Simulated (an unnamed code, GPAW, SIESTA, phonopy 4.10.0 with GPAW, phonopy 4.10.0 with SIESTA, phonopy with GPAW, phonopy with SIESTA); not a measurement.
**SnSe2 (P-3m1): modes at Γ in several programs**

Is this structure of SnSe2 (P-3m1) stable at the zone centre, and do the programs agree?

Main program and level: GPAW 26.7.0; DFT LDA, scalar-relativistic, plane waves, GPAW PAW setups (first level).

Report form: the programs' logs are mostly left out.

### 1. The starting structure

The structure is trigonal, space group P-3m1 (No. 164). The conventional cell has a = 3.811 Å, b = 3.811 Å, c = 6.136 Å, α = 90.00°, β = 90.00°, γ = 120.00°. Nearest to Sn lie 6 Se at 2.68 Å. Nearest to Se lie 3 Sn at 2.68 Å. Farther neighbours and most contacts between anions are not listed.

### 2. A probe with smearing

A cheap run with smearing and empty bands tells whether the crystal has a gap, which sets the smearing width and the k meshes later on.

This step: DFT LDA, scalar-relativistic, plane waves, PAW (unnamed code).

Contents of input.yaml:

```yaml
crystal:
  lattice:
    - [3.811, 0.0, 0.0]
    - [-1.9055, 3.3004228138, 0.0]
    - [0.0, 0.0, 6.136]
  atoms:
    - { symbol: Sn, position: [0.0, 0.0, 0.0] }
    - { symbol: Se, position: [0.3333333333, 0.6666666667, 0.249] }
    - { symbol: Se, position: [0.6666666667, 0.3333333333, 0.751] }
kpoints:
  mp_grid: { grid: [6, 6, 4] }
hamiltonian:
  xc: lda
scf:
  occupations: { method: gaussian, width: 0.1 }
output:
  forces: true
  stress: true
  eigenvalues: true
```

Launch:

```console
$ dft run input.yaml --threads 4 --pin off --max-ram 9216MiB --backend cpu --events-out ev --progress --plain --runs-dir out
```

The job ended after 1.7 s (4 threads of Intel Xeon Platinum 8488C (Sapphire Rapids), shared host; peak memory 0.44 GiB; 3.1 s of CPU time).

Worked out from the results:

```
pressure          : 0.8270 GPa
volume per atom   : 25.73 Å³
gap on the k-mesh : 0.6880 eV
```

A gap of 0.69 eV opens on this mesh, so the crystal is taken as an insulator; the start stands at 0.83 GPa.

### 3. Relaxing the cell, GPAW LDA

A level has its own equilibrium cell, which is sought here; levels that aren't relaxed below take the first one's cell. Plane waves don't move with the atoms and converge with the cutoff; the PAW setups add fixed atomic parts.

This step: DFT LDA, scalar-relativistic, plane waves, GPAW PAW setups (GPAW 26.7.0).

Contents of relax.py:

```python
import os
import numpy as np
from ase.io import read, write
from gpaw import GPAW, PW, FermiDirac
from ase.constraints import FixSymmetry
from ase.optimize import BFGS
from ase.filters import FrechetCellFilter

def calculator(label):
    return GPAW(mode=PW(650), xc='LDA', kpts={'size': (9, 9, 4), 'gamma': True}, occupations=FermiDirac(0.01),
                convergence={'forces': 1e-4, 'density': 1e-7}, maxiter=200, txt=label + '.txt')

atoms = read('POSCAR')
atoms.set_constraint(FixSymmetry(atoms, symprec=1e-3))
atoms.calc = calculator('relax')
opt = BFGS(FrechetCellFilter(atoms), trajectory='relax.traj')
if not opt.run(fmax=0.002, steps=80):
    raise RuntimeError('relaxation not converged')
print('cell', atoms.cell.cellpar().round(4), 'volume per atom', round(atoms.get_volume() / len(atoms), 4))
```

Contents of POSCAR:

```
Sn Se
 1.0000000000000000
     3.8109999999999999    0.0000000000000000    0.0000000000000000
    -1.9055000000000000    3.3004228138000000    0.0000000000000000
     0.0000000000000000    0.0000000000000000    6.1360000000000001
 Sn  Se 
   1   2
Direct
  0.0000000000000000  0.0000000000000000  0.0000000000000000
  0.3333333333000000  0.6666666667000000  0.2490000000000000
  0.6666666667000000  0.3333333333000000  0.7510000000000000
```

Launch:

```console
$ mpirun -n 4 gpaw python relax.py
```

Step by step:

```
step  energy less that of the first step (eV)  largest force (eV/Å)  volume (Å³)
   1                                   0.0000                0.4526        77.18
   2                                  -0.0062                0.3683        77.28
   3                                  -0.0184                0.0453        77.50
   4                                  -0.0196                0.0246        77.35
   5                                  -0.0249                0.0277        75.98
   6                                  -0.0257                0.0047        75.57
   7                                  -0.0262                0.0407        75.32
   8                                  -0.0269                0.0706        75.07
   9                                  -0.0287                0.1170        74.49
  10                                  -0.0313                0.1382        73.75
  11                                  -0.0338                0.1040        73.27
  12                                  -0.0350                0.0393        73.33
  13                                  -0.0352                0.0049        73.45
  14                                  -0.0352                0.0000        73.46
```

```
conventional cell, symmetrised  before  after  change
                         a (Å)   3.811  3.796  -0.4 %
                         b (Å)   3.811  3.796  -0.4 %
                         c (Å)   6.136  5.886  -4.1 %
              volume (Å³/atom)   25.73  24.49  -4.8 %
```

The atoms that moved most (Å, as changes of fractional coordinates times the final cell):

| atom | dx | dy | dz | length |
| --- | --- | --- | --- | --- |
| Se2 | 0.000 | 0.000 | 0.110 | 0.110 |
| Se3 | 0.000 | 0.000 | -0.110 | 0.110 |

Final coordinates:

```xyz
3
Lattice="3.7963 0.0000 0.0000 -1.8982 3.2877 0.0000 0.0000 0.0000 5.8858" Properties=species:S:1:pos:R:3 pbc="T T T"
Sn    0.0000    0.0000    0.0000
Se    0.0000    2.1918    1.5757
Se    1.8982    1.0959    4.3102
```

Worked out from the results:

```
volume per atom : 24.49 Å³
```

The cutoff is raised for this step, since the stress converges more slowly than the forces and a low one would shrink the cell.

### 4. Displaced cells, GPAW LDA (own cell)

At the zone centre all cells move alike, so single atoms of the unit cell are moved, by 0.02 Å along the few directions that symmetry leaves unlike.

Contents of forces.py:

```python
import os
import numpy as np
from ase.io import read, write
from gpaw import GPAW, PW, FermiDirac
from glob import glob
from ase.parallel import parprint, world

def calculator(label):
    return GPAW(mode=PW(600), xc='LDA', kpts={'size': (9, 9, 4), 'gamma': True}, occupations=FermiDirac(0.01),
                convergence={'forces': 1e-4, 'density': 1e-7}, maxiter=200, txt=label + '.txt')

forces = []
for name in sorted(glob('POSCAR-*')):
    atoms = read(name, format='vasp')
    atoms.calc = calculator(name.replace('POSCAR', 'disp'))
    forces.append(atoms.get_forces())
    parprint(name, 'energy', round(atoms.get_potential_energy(), 6), 'eV  largest force', round(float(abs(forces[-1]).max()), 5), 'eV/A', flush=True)
if world.rank == 0:
    np.save('forces.npy', np.array(forces))
```

Contents of POSCAR:

```
Sn Se
 1.0000000000000000
     3.7963095186898674    0.0000000000000000    0.0000000000000000
    -1.8981547843449336    3.2877004693803435    0.0000000000000000
     0.0000000000000000    0.0000000000000000    5.8858279000000007
 Sn  Se 
   1   2
Direct
  0.0000000000000000  0.0000000000000000  0.0000000000000000
  0.3333333333333334  0.6666666666666667  0.2677029000000000
  0.6666666666666666  0.3333333333333334  0.7322971000000000
```

Contents of displace.py:

```python
import phonopy
from phonopy.interface.calculator import read_crystal_structure, write_supercells_with_displacements

cell, info = read_crystal_structure('POSCAR', interface_mode='vasp')
ph = phonopy.Phonopy(cell, supercell_matrix=[1, 1, 1], primitive_matrix='P')
ph.generate_displacements(distance=0.02)
write_supercells_with_displacements('vasp', ph.supercell, ph.supercells_with_displacements)
ph.save('phonopy_disp.yaml')
print(len(ph.supercells_with_displacements), 'displaced supercells of', len(ph.supercell), 'atoms')
```

Launch:

```console
$ python displace.py
$ mpirun -n 4 gpaw python forces.py
```

Worked out from the results:

```yaml
net_force_left_over_by_displaced_cell: 0, 0, 0 eV/Å
```

The largest force components lie between 0.14 and 0.25 eV/Å.

### 5. From forces to phonons, GPAW LDA (own cell)

Forces over shifts give the constants, symmetry fills in the rest, and the drift of the forces is removed so that the acoustic modes vanish at Γ.

Contents of phonons.py:

```python
import numpy as np
import phonopy

ph = phonopy.load('phonopy_disp.yaml', produce_fc=False, is_nac=False)
f = np.load('forces.npy')
ph.forces = f - f.mean(axis=1, keepdims=True)
ph.produce_force_constants()
ph.symmetrize_force_constants()
ph.run_qpoints([[0, 0, 0]])
print('THz', np.round(ph.qpoints.frequencies[0], 3))
ph.set_irreps([0, 0, 0], degeneracy_tolerance=0.05)
ph.show_irreps()
```

Launch:

```console
$ python phonons.py
```

Worked out from the results:

| Property | Result |
| --- | --- |
| highest optical zone-centre mode (no LO-TO term) | 242.9 cm⁻¹ |
| lowest optical zone-centre mode | 128.0 cm⁻¹ |

No LO-TO term; unit eigenvectors of the mass-weighted matrix. The modes at Γ (shares of kinetic energy by element, %):

```
mode  frequency (cm⁻¹)  Sn %  Se %
   1               0.0    43    57
   2               0.0    43    57
   3               0.0    43    57
   4             128.0     0   100
   5             128.0     0   100
   6             145.2    57    43
   7             145.2    57    43
   8             181.2     0   100
   9             242.9    57    43
```

Displacements in mode 4 (128.0 cm⁻¹), the largest set to 1:
```
Sn1  0.00  0.00  0.00
Se2 -0.40 -1.00  0.00
Se3  0.40  1.00  0.00
```

Displacements in mode 8 (181.2 cm⁻¹), the largest set to 1:
```
Sn1  0.00  0.00  0.00
Se2  0.00  0.00 -1.00
Se3  0.00  0.00  1.00
```

The lowest optical mode at Γ lies at 128 cm⁻¹.

### 6. The level's own cell, SIESTA LDA DZP

A level has its own equilibrium cell, which is sought here; levels that aren't relaxed below take the first one's cell. Strictly confined atomic orbitals (DZP) keep the basis small; forces then carry an error of the basis and a ripple from the real-space grid.

This step: DFT LDA, numerical atomic orbitals (DZP), PseudoDojo norm-conserving pseudopotentials converted to PSML (SIESTA 5.4.2).

Contents of relax.py:

```python
import os
import numpy as np
from ase.io import read, write
from ase.units import Rydberg
from ase.calculators.siesta import Siesta
from ase.calculators.siesta.parameters import Species
from ase.constraints import FixSymmetry
from ase.optimize import BFGS
from ase.filters import FrechetCellFilter

def calculator(label):
    return Siesta(label='siesta', directory=label, command='mpirun -n 4 siesta < PREFIX.fdf > PREFIX.out', xc='PW92', basis_set='DZP',
                  energy_shift=0.005 * Rydberg, mesh_cutoff=800 * Rydberg, spin='non-polarized', pseudo_path=os.path.abspath('pseudo'), symlink_pseudos=True,
                  species=[Species(symbol=e, basis_set='DZP', pseudopotential=e + '.psml') for e in ['Sn', 'Se']],
                  fdf_arguments={'kgrid.MonkhorstPack': ['9 0 0 0.0', '0 9 0 0.0', '0 0 4 0.0'], 'SCF.DM.Tolerance': 1e-6, 'MaxSCFIterations': 200, 'SCF.MustConverge': True,
                                 'ElectronicTemperature': '0.01 eV', 'SCF.Mixer.Weight': 0.2, 'SCF.Mixer.History': 8, 'Diag.ParallelOverK': True,
                                 'Grid.CellSampling': ['0.5 0.5 0.0', '0.5 0.0 0.5', '0.0 0.5 0.5']})

atoms = read('POSCAR')
atoms.set_constraint(FixSymmetry(atoms, symprec=1e-3))
atoms.calc = calculator('relax')
opt = BFGS(FrechetCellFilter(atoms), trajectory='relax.traj')
if not opt.run(fmax=0.002, steps=80):
    raise RuntimeError('relaxation not converged')
print('cell', atoms.cell.cellpar().round(4), 'volume per atom', round(atoms.get_volume() / len(atoms), 4))
```

POSCAR is that of step 4.

Launch:

```console
$ python relax.py
```

Step by step:

```csv
step,energy less that of the first step (eV),largest force (eV/Å),volume (Å³)
1,0.0000,0.5541,73.46
2,-0.0199,0.3934,74.07
3,-0.0444,0.0054,75.79
4,-0.0449,0.0326,75.98
5,-0.0455,0.0490,76.21
6,-0.0463,0.0435,76.46
7,-0.0469,0.0106,76.58
8,-0.0471,0.0180,76.53
9,-0.0471,0.0312,76.45
10,-0.0472,0.0405,76.35
11,-0.0475,0.0569,76.08
12,-0.0479,0.0655,75.74
13,-0.0489,0.0635,74.94
14,-0.0494,0.0447,74.58
15,-0.0498,0.0166,74.79
16,-0.0499,0.0076,74.82
17,-0.0498,0.0509,74.61
18,-0.0501,0.0055,74.70
19,-0.0502,0.0081,74.53
20,-0.0503,0.0057,74.38
21,-0.0503,0.0014,74.25
```

```csv
"conventional cell, symmetrised",before,after,change
a (Å),3.796,3.888,+2.4 %
b (Å),3.796,3.888,+2.4 %
c (Å),5.886,5.673,-3.6 %
volume (Å³/atom),24.49,24.75,+1.1 %
```

The atoms that moved most (Å, as changes of fractional coordinates times the final cell):

| atom | dx | dy | dz | length |
| --- | --- | --- | --- | --- |
| Se3 | 0.000 | 0.000 | -0.087 | 0.087 |
| Se2 | 0.000 | 0.000 | 0.087 | 0.087 |

The relaxed structure:

```cif
data_structure
_symmetry_space_group_name_H-M 'P 1'
_symmetry_Int_Tables_number 1
_cell_length_a 3.8877
_cell_length_b 3.8877
_cell_length_c 5.6727
_cell_angle_alpha 90.000
_cell_angle_beta 90.000
_cell_angle_gamma 120.000
_cell_volume 74.25
loop_
_atom_site_label
_atom_site_type_symbol
_atom_site_fract_x
_atom_site_fract_y
_atom_site_fract_z
_atom_site_occupancy
Sn1 Sn 0.00000 0.00000 0.00000 1
Se2 Se 0.33333 0.66667 0.28299 1
Se3 Se 0.66667 0.33333 0.71701 1
```

Numbers from this step:

```yaml
volume_per_atom: 24.75 Å³
```

Its volume is 1.1 % above that of the first level.

### 7. Displaced cells, SIESTA LDA DZP (own cell)

Contents of forces.py:

```python
import os
import numpy as np
from ase.io import read, write
from ase.units import Rydberg
from ase.calculators.siesta import Siesta
from ase.calculators.siesta.parameters import Species
from glob import glob

def calculator(label):
    return Siesta(label='siesta', directory=label, command='mpirun -n 4 siesta < PREFIX.fdf > PREFIX.out', xc='PW92', basis_set='DZP',
                  energy_shift=0.005 * Rydberg, mesh_cutoff=800 * Rydberg, spin='non-polarized', pseudo_path=os.path.abspath('pseudo'), symlink_pseudos=True,
                  species=[Species(symbol=e, basis_set='DZP', pseudopotential=e + '.psml') for e in ['Sn', 'Se']],
                  fdf_arguments={'kgrid.MonkhorstPack': ['9 0 0 0.0', '0 9 0 0.0', '0 0 4 0.0'], 'SCF.DM.Tolerance': 1e-6, 'MaxSCFIterations': 200, 'SCF.MustConverge': True,
                                 'ElectronicTemperature': '0.01 eV', 'SCF.Mixer.Weight': 0.2, 'SCF.Mixer.History': 8, 'Diag.ParallelOverK': True,
                                 'Grid.CellSampling': ['0.5 0.5 0.0', '0.5 0.0 0.5', '0.0 0.5 0.5']})

forces = []
for name in sorted(glob('POSCAR-*')):
    atoms = read(name, format='vasp')
    atoms.calc = calculator(name.replace('POSCAR', 'disp'))
    forces.append(atoms.get_forces())
    print(name, 'energy', round(atoms.get_potential_energy(), 6), 'eV  largest force', round(float(abs(forces[-1]).max()), 5), 'eV/A', flush=True)
np.save('forces.npy', np.array(forces))
```

Contents of POSCAR:

```
Sn Se
 1.0000000000000000
     3.8877226878355606    0.0000000000000000    0.0000000000000000
    -1.9438613689177804    3.3668665961009583    0.0000000000000000
     0.0000000000000000    0.0000000000000000    5.6726619999999990
 Sn  Se 
   1   2
Direct
  0.0000000000000000  0.0000000000000000  0.0000000000000000
  0.3333333333333333  0.6666666666666666  0.2829885000000000
  0.6666666666666666  0.3333333333333333  0.7170115000000000
```

displace.py is that of step 4.

Launch:

```console
$ python displace.py
$ python forces.py
```

Numbers from this step:

```
net force left over, by displaced cell : 3.00e-5, 1.30e-4, 5.00e-5 eV/Å
```

The largest force components lie between 0.12 and 0.22 eV/Å.

### 8. From forces to phonons, SIESTA LDA DZP (own cell)

phonons.py is that of step 5.

Launch:

```console
$ python phonons.py
```

Numbers from this step:

```
highest optical zone-centre mode (no LO-TO term) : 231.0 cm⁻¹
lowest optical zone-centre mode                  : 141.8 cm⁻¹
```

No LO-TO term; unit eigenvectors of the mass-weighted matrix. The modes at Γ (shares of kinetic energy by element, %):

```csv
mode,frequency (cm⁻¹),Sn %,Se %
1,0.0,43,57
2,0.0,43,57
3,0.0,43,57
4,141.8,0,100
5,141.8,0,100
6,145.3,57,43
7,145.3,57,43
8,168.9,0,100
9,231.0,57,43
```

Displacements in mode 5 (141.8 cm⁻¹), the largest set to 1:
```
Sn1  0.00  0.00  0.00
Se2 -0.52  1.00  0.00
Se3  0.52 -1.00  0.00
```

Displacements in mode 8 (168.9 cm⁻¹), the largest set to 1:
```
Sn1  0.00  0.00  0.00
Se2  0.00  0.00 -1.00
Se3  0.00  0.00  1.00
```

The highest optical mode goes from 243 cm⁻¹ in the first level to 231 cm⁻¹, in a cell 1.1 % larger, which alone would push it that way.

### 9. The two compared: GPAW LDA 600 (own cell) and SIESTA LDA DZP (own cell)

Modes are matched by rank at each shared wavevector, so modes of unlike symmetry can be paired where their order differs.

Numbers from this step:

- root-mean-square difference: 10.59 cm⁻¹
- largest difference: 13.76 cm⁻¹

Mode numbers are those of the first run; the acoustic modes at Γ are left out. Frequencies side by side, by row:

| q (reciprocal lattice) | mode | GPAW LDA 600 (own cell) (cm⁻¹) | SIESTA LDA DZP (own cell) (cm⁻¹) |
| --- | --- | --- | --- |
| 0 0 0 | 4 | 128 | 141.8 |
| 0 0 0 | 5 | 128 | 141.8 |
| 0 0 0 | 6 | 145.2 | 145.3 |
| 0 0 0 | 7 | 145.2 | 145.3 |
| 0 0 0 | 8 | 181.2 | 168.9 |
| 0 0 0 | 9 | 242.9 | 231 |

The largest difference on the solved modes is 13.8 cm⁻¹, 5.7 % of the first level's highest frequency, between 128 and 142 cm⁻¹ as paired by rank.

### 10. The ladder

Results are set side by side.

Optical modes at the zone centre, no LO-TO term. Levels:

```
                    level  volume (Å³/atom)  highest (cm⁻¹)  median (cm⁻¹)  lowest optical (cm⁻¹)  imaginary modes
  GPAW LDA 600 (own cell)             24.49           242.9          145.2                    128                0
SIESTA LDA DZP (own cell)             24.75             231          145.3                  141.8                0
```

The highest mode spans 231.0 to 242.9 cm⁻¹ over the rows.

### 11. Outcome

- space group after relaxation: P-3m1
- highest and lowest optical mode, GPAW LDA 600 (own cell): 243 and 128 cm⁻¹
- highest and lowest optical mode, SIESTA LDA DZP (own cell): 231 and 142 cm⁻¹
- highest optical zone-centre mode (no LO-TO term) (first level): 242.9 cm⁻¹

What this shows: With GPAW LDA the optical modes of SnSe2 at the zone centre run from 128 to 243 cm⁻¹, so it is stable at Γ. Without the LO-TO term the highest polar mode is the transverse one. Each in its own relaxed cell, SIESTA LDA DZP misses GPAW LDA 600 by 4.4 % of its highest frequency (root mean square). Where modes are paired by rank, a crossing of modes can hide larger changes than these shares show. No row of the table has an imaginary mode at the zone centre; other wavevectors were not solved. No LO-TO term was added to the displaced-cell results, so polar modes near Γ lack their splitting. These are harmonic frequencies at zero temperature: anharmonic shifts and linewidths and thermal expansion are left out.

[Host names and launcher messages were left out of these logs when they were recorded.]

[Logs are printed without paths, hosts, clocks, repeated set-up lines and the standing remarks that a program may print on its own settings, such as how far it seeks lower states.]

[Hosts, paths, dates, database ids (printed as entryN), source tags and the programs' standing remarks are cut or masked in the printed files.]
